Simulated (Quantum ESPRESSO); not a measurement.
# Calculated records

```
ZrO2 (Cubic zirconia): phonons by linear response
1.0
    -2.51215    0.00000    2.51215
     0.00000    2.51215    2.51215
    -2.51215    2.51215    0.00000
Zr O
1 2
Direct
  0.00000 0.00000 0.00000
  0.75000 0.75000 0.75000
  0.25000 0.25000 0.25000
# method: DFT LDA, scalar-relativistic, plane waves, PseudoDojo norm-conserving pseudopotentials
# program: Quantum ESPRESSO 7.5
# settings of one run: cutoff 84 Ry, 8×8×8 k-mesh, fixed occupations, response threshold 1.00e-18, field response on, 4×4×4 q-mesh
# notes: The database entry behind the starting cell differs from later determinations by our own check (about 0.5 % short). The most unstable solved mode lies at q = (0, -0.5, -0.5), on the zone boundary, so the distortion that it points to doubles the cell. These are harmonic frequencies at zero temperature: anharmonic shifts and linewidths and thermal expansion are left out.
# space group after relaxation: Fm-3m
# volume per atom: 10.6 Å³
# gap on the k-mesh: 3.36 eV
# highest optical zone-centre mode (no LO-TO term): 582.8 cm⁻¹
# lowest optical zone-centre mode: 265.0 cm⁻¹
# highest mode moved by the LO-TO term: 666.7 cm⁻¹
# mean high-frequency dielectric constant: 5.77
# largest Born charge in size (third of the trace): 5.74 e
# mean static dielectric constant: 36.5
# q mesh: 4×4×4
# lowest mode on the q mesh (acoustic ones at the zone centre apart): -190.5 cm⁻¹
# imaginary modes on the q mesh: yes
```

Measured cost of this study's runs, whether or not they are used above (LDA, ZrO2, 3 atoms), on shared hosts:

| program | run | k-mesh | cutoff | q-mesh | hardware | runs | wall time |
| --- | --- | --- | --- | --- | --- | --- | --- |
| Quantum ESPRESSO's pw.x | SCF | 6×6×6 | 84 Ry | – | 4 MPI ranks of AMD EPYC 9R45 (Zen 5) | 1 | 2.3 s |
| Quantum ESPRESSO's pw.x | cell relaxation | 8×8×8 | 101 Ry | – | 4 MPI ranks of AMD EPYC 9R45 (Zen 5) | 1 | 21 s |
| Quantum ESPRESSO's pw.x | SCF | 8×8×8 | 84 Ry | – | 4 MPI ranks of AMD EPYC 9R45 (Zen 5) | 1 | 4 s |
| Quantum ESPRESSO's ph.x | phonons by linear response | 8×8×8 | 84 Ry | 4×4×4 | 4 MPI ranks of AMD EPYC 9R45 (Zen 5) | 1 | 25 min |
| Quantum ESPRESSO's q2r.x | real-space force constants | 8×8×8 | 84 Ry | 4×4×4 | 1 thread of AMD EPYC 9R45 (Zen 5) | 1 | 0.61 s |
| Quantum ESPRESSO's matdyn.x | phonon dispersion | 8×8×8 | 84 Ry | 4×4×4 | 1 thread of AMD EPYC 9R45 (Zen 5) | 2 | 0.58 to 0.59 s each |
| Quantum ESPRESSO's matdyn.x | phonon density of states | 8×8×8 | 84 Ry | 4×4×4 | 1 thread of AMD EPYC 9R45 (Zen 5) | 1 | 13 s |
| Quantum ESPRESSO's dynmat.x | zone-centre modes, IR and Raman | 8×8×8 | 84 Ry | – | 1 thread of AMD EPYC 9R45 (Zen 5) | 4 | 0.56 to 0.57 s each |

Each time is that of one step. Some steps read the files of earlier runs, which need not all be listed here.

[Host names and launcher messages were left out of these logs when they were recorded.]

[Logs are printed without paths, hosts, clocks, repeated set-up lines and the standing remarks that a program may print on its own settings, such as how far it seeks lower states.]

[Hosts, paths, dates, database ids (printed as entryN), source tags and the programs' standing remarks are cut or masked in the printed files.]
